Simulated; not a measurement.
## Collinear magnetic orders of CoO

Wanted: the moments of CoO and the energy of each order that was tried.

Calculated with an electronic-structure code; r²SCAN with U = 2.27 eV on Co d; plane-wave spin-polarised DFT, collinear, default PAW files, self-consistent single point.

Most raw output is cut from this account.

In doubt: couplings from runs with rigid moments are approximate, which bears on exchange couplings and what follows from them.

**1. The structure**

The structure is trigonal, space group R-3m (No. 166). Conventional cell: a = 3.011 Å, b = 3.011 Å, c = 7.320 Å, α = 90.00°, β = 90.00°, γ = 120.00°. Co has 6 O at 2.12 Å nearest. O has 6 Co at 2.12 Å nearest. Farther neighbours and most contacts between anions are not listed.

**2. Start 1: ferro +**

The first start has every moment pointing the same way.

Input file input.yaml:

```yaml
crystal:
  lattice:
    - [1.5054695445, 0.8691832468, 2.4399269062]
    - [-1.5054695445, 0.8691832468, 2.4399269062]
    - [0.0, -1.7383664936, 2.4399269062]
  atoms:
    - { symbol: Co, position: [0.0, 0.0, 0.0], spin: 3.0 }
    - { symbol: O, position: [0.5, 0.5, 0.5] }
magnetization:
  spin_polarized: true
kpoints:
  mp_grid: { grid: [12, 12, 12] }
hamiltonian:
  xc: r2scan
  hubbard: { sites: [{ species: Co, l: d, u_eff: 2.27 }] }
scf:
  occupations: { method: fermi_dirac, width: 0.1 }
  lower_state_search: "off"
checkpoint:
  write: ground.run
  compress: false
  write_wavefunctions: false
  write_every: 100000
```

Started as:

```
dft run input.yaml --threads 2 --pin off --max-ram 5120MiB --backend cpu --events-out ev --progress --plain --runs-dir out
```

Run time: 10 s. Hardware: 2 threads of Arm Neoverse V2, shared host; peak memory 0.45 GiB.

Site moment by atom:

| atom | site moment (μB) |
| --- | --- |
| Co1 | 2.63 |
| O2 | 0.27 |

The run ends ferromagnetic, with moments up to 2.63 μB.

**3. Order 2, typed as antiferro q=(0,0,1/2) +−**

Wavevectors q are in fractions of the reciprocal vectors of the first cell as typed.

Now an order with opposed moments, at the same cutoff and smearing.

This order needs a doubled cell of 4 atoms.

input.yaml, the sections that differ from step 2:

```yaml
crystal:
  lattice:
    - [1.5054695445, 0.8691832468, 2.4399269062]
    - [-1.5054695445, 0.8691832468, 2.4399269062]
    - [0.0, -3.4767329872, 4.8798538124]
  atoms:
    - { symbol: Co, position: [0.0, 0.0, 0.0], spin: 3.0 }
    - { symbol: Co, position: [0.0, 0.0, 0.5], spin: -3.0 }
    - { symbol: O, position: [0.5, 0.5, 0.25] }
    - { symbol: O, position: [0.5, 0.5, 0.75] }
kpoints:
  mp_grid: { grid: [12, 12, 6] }
# magnetization, hamiltonian, scf, checkpoint: as in step 2
```

Elapsed: 1.9 min, on 2 threads; peak memory 0.93 GiB.

Site moment by atom:

| atom | site moment (μB) |
| --- | --- |
| Co1 | 2.58 |
| Co2 | -2.58 |
| O3 | 0.00 |
| O4 | 0.00 |

The run ends antiferromagnetic, with moments up to 2.58 μB, 8.54 meV an atom below the first run in free energy.

**4. Start 3: antiferro q=(1/2,1/2,1/2) +−**

A self-consistent run from these starting moments shows which magnetic state they lead to.

This order needs a doubled cell of 4 atoms.

This run holds the same structure in another cell (a 2.996 → 5.992 Å, b 2.996 → 5.180 Å, c 5.992 → 5.180 Å, α 60.3 → 33.8°, β 60.3 → 30.2°, γ 60.3 → 30.2°).

input.yaml, the sections that differ from step 3:

```yaml
crystal:
  lattice:
    - [3.010939089, 1.7383664936, 4.8798538124]
    - [0.0, 1.7383664936, 4.8798538124]
    - [1.5054695445, -0.8691832468, 4.8798538124]
  atoms:
    - { symbol: Co, position: [0.0, 0.0, 0.0], spin: 3.0 }
    - { symbol: Co, position: [0.5, 0.0, 0.0], spin: -3.0 }
    - { symbol: O, position: [0.75, 0.5, 0.5] }
    - { symbol: O, position: [0.25, 0.5, 0.5] }
kpoints:
  mp_grid: { grid: [6, 12, 12] }
# magnetization, hamiltonian, scf, checkpoint: as in step 3
```

Run time: 12 s. Hardware: 2 threads; peak memory 0.57 GiB; 23 s of CPU time.

Site moment by atom:

| atom | site moment (μB) |
| --- | --- |
| Co1 | 2.58 |
| Co2 | -2.58 |
| O3 | 0.00 |
| O4 | 0.00 |

The run ends antiferromagnetic, with moments up to 2.58 μB, 4.45 meV an atom below the first run in free energy.

**5. Order 4, typed as antiferro q=(0,1/2,1/2) +−**

The density is converged from the given moments; the state reached depends on that start.

The cell is doubled to 4 atoms to hold this order.

This run holds the same structure in another cell (a 5.992 → 2.996 Å, b 5.180 → 5.992 Å, α 33.8 → 30.2°, β 30.2 → 55.1°, γ 30.2 → 60.3°).

input.yaml, the sections that differ from step 4:

```yaml
crystal:
  lattice:
    - [1.5054695445, 0.8691832468, 2.4399269062]
    - [-3.010939089, 1.7383664936, 4.8798538124]
    - [-1.5054695445, -0.8691832468, 4.8798538124]
  atoms:
    - { symbol: Co, position: [0.0, 0.0, 0.0], spin: 3.0 }
    - { symbol: Co, position: [0.0, 0.5, 0.0], spin: -3.0 }
    - { symbol: O, position: [0.5, 0.0, 0.5] }
    - { symbol: O, position: [0.5, 0.5, 0.5] }
kpoints:
  mp_grid: { grid: [12, 6, 12] }
# magnetization, hamiltonian, scf, checkpoint: as in step 4
```

The job ended after 41 s (2 threads; peak memory 0.87 GiB; 81 s of CPU time).

The run ends antiferromagnetic, with moments up to 2.50 μB, 31.3 meV an atom above the first run in free energy.

**6. Ranking**

Lowest of the starts tried; no proof of the ground state. Ranking, by row:

| typed order | final state | order kept | energy over the lowest (meV an atom) | energy (meV a magnetic atom) | largest moment (μB) | net moment (μB a cell) | atoms |
| --- | --- | --- | --- | --- | --- | --- | --- |
| antiferro q=(0,0,1/2) +- | antiferromagnetic | yes | 0 | 0 | 2.578 | 0 | 4 |
| antiferro q=(1/2,1/2,1/2) +- | antiferromagnetic | yes | 4.089 | 8.178 | 2.577 | 0 | 4 |
| ferro + | ferromagnetic | yes | 8.539 | 17.08 | 2.627 | 2.995 | 2 |
| antiferro q=(0,1/2,1/2) +- | antiferromagnetic | yes | 39.86 | 79.73 | 2.497 | 0 | 4 |

**7. Do the couplings give these energies?**

Couplings from a run on the lowest state (rigid moments), the nearest shells, then any above a tenth of the largest J:

| pair | distance (Å) | mean J (meV) | range within the shell (meV) |
| --- | --- | --- | --- |
| Co–Co | 3.00 | 3.57 | 0.52 |
| Co–Co | 3.01 | 2.26 | 0.62 |
| Co–Co | 4.25 | -6.06 | 0.056 |
| Co–Co | 5.18 | 0.100 | 0.16 |
| Co–Co | 5.21 | 0.0393 | 0.15 |
| Co–Co | 5.22 | 0.121 | 0.12 |
| Co–Co | 5.99 | 0.178 | 0.31 |
| Co–Co | 6.02 | 0.0701 | 0.33 |

With E = −Σ J e·e over ordered pairs, summed pair by pair out to 9.48 Å, the orders cost (meV a magnetic atom):

| typed order | self-consistent | from the couplings |
| --- | --- | --- |
| antiferro q=(0,0,1/2) +- | 0.0 | 0.0 |
| antiferro q=(1/2,1/2,1/2) +- | 8.2 | 7.6 |
| ferro + | 17.1 | 37.3 |
| antiferro q=(0,1/2,1/2) +- | 79.7 | 86.4 |

**8. Outcome**

```yaml
lowest_state_found: antiferromagnetic (typed antiferro q=(0,0,1/2) +−)
largest_site_moment_in_that_state: 2.58 μB
net_moment_a_cell_in_that_state: 0 μB
next_state: antiferromagnetic, 8.18 meV a magnetic atom higher
```

What this shows: Of the runs that finished, the antiferromagnetic state from the start «antiferro q=(0,0,1/2) +−» lies lowest, with moments up to 2.58 μB, 8.2 meV a magnetic atom below the next, another antiferromagnetic state. The moments on Co change by no more than 5 % between the orders, so they keep their size. A coupling run on the lowest state with moments reads a negative rotation (-2.0 meV a cell at q = (0.00, -0.50, 0.00) of its cell, a point of a coarse mesh), so another order, collinear or not, may lie lower; for orders in the ranking the self-consistent energies outweigh this reading. The couplings rank the orders as the self-consistent runs do; the largest miss is 20.3 meV, on an order at 17.1 meV. These are free energies at a smearing of 0.1 eV; extrapolated to zero width the step to the next state is 9.46 meV a magnetic atom.

Caveats: Only free energies at a smearing of 0.1 eV are compared; with states at the Fermi level the differences shift at zero width. Only 4 distinct end states were reached, which is no proof of the ground state: further patterns and wavevectors are not in the ranking. The cell is a computed entry of a database, at its computed volume; whether it is the phase that this substance takes at low temperature was not checked, so the results belong to this structure alone. The program's own search for lower states was off in the run that this rests on. This state has no gap, for one spin at least. Whether the real crystal is a metal was not checked: correlation or a distortion that this level or cell lacks can open a gap in such compounds, and a U can create order in a metal.

[Logs and program files are shortened in this print: banners, set-up blocks, solver, clock and traceback lines can be left out without a mark of their own.]

[Logs are printed without paths, hosts, clocks, repeated set-up lines and the standing remarks that a program may print on its own settings, such as how far it seeks lower states.]

[Hosts, paths, dates, database ids (printed as entryN), source tags and the programs' standing remarks are cut or masked in the printed files.]

[Where a cell is said to come from a database of computed structures, the database is the Materials Project.]
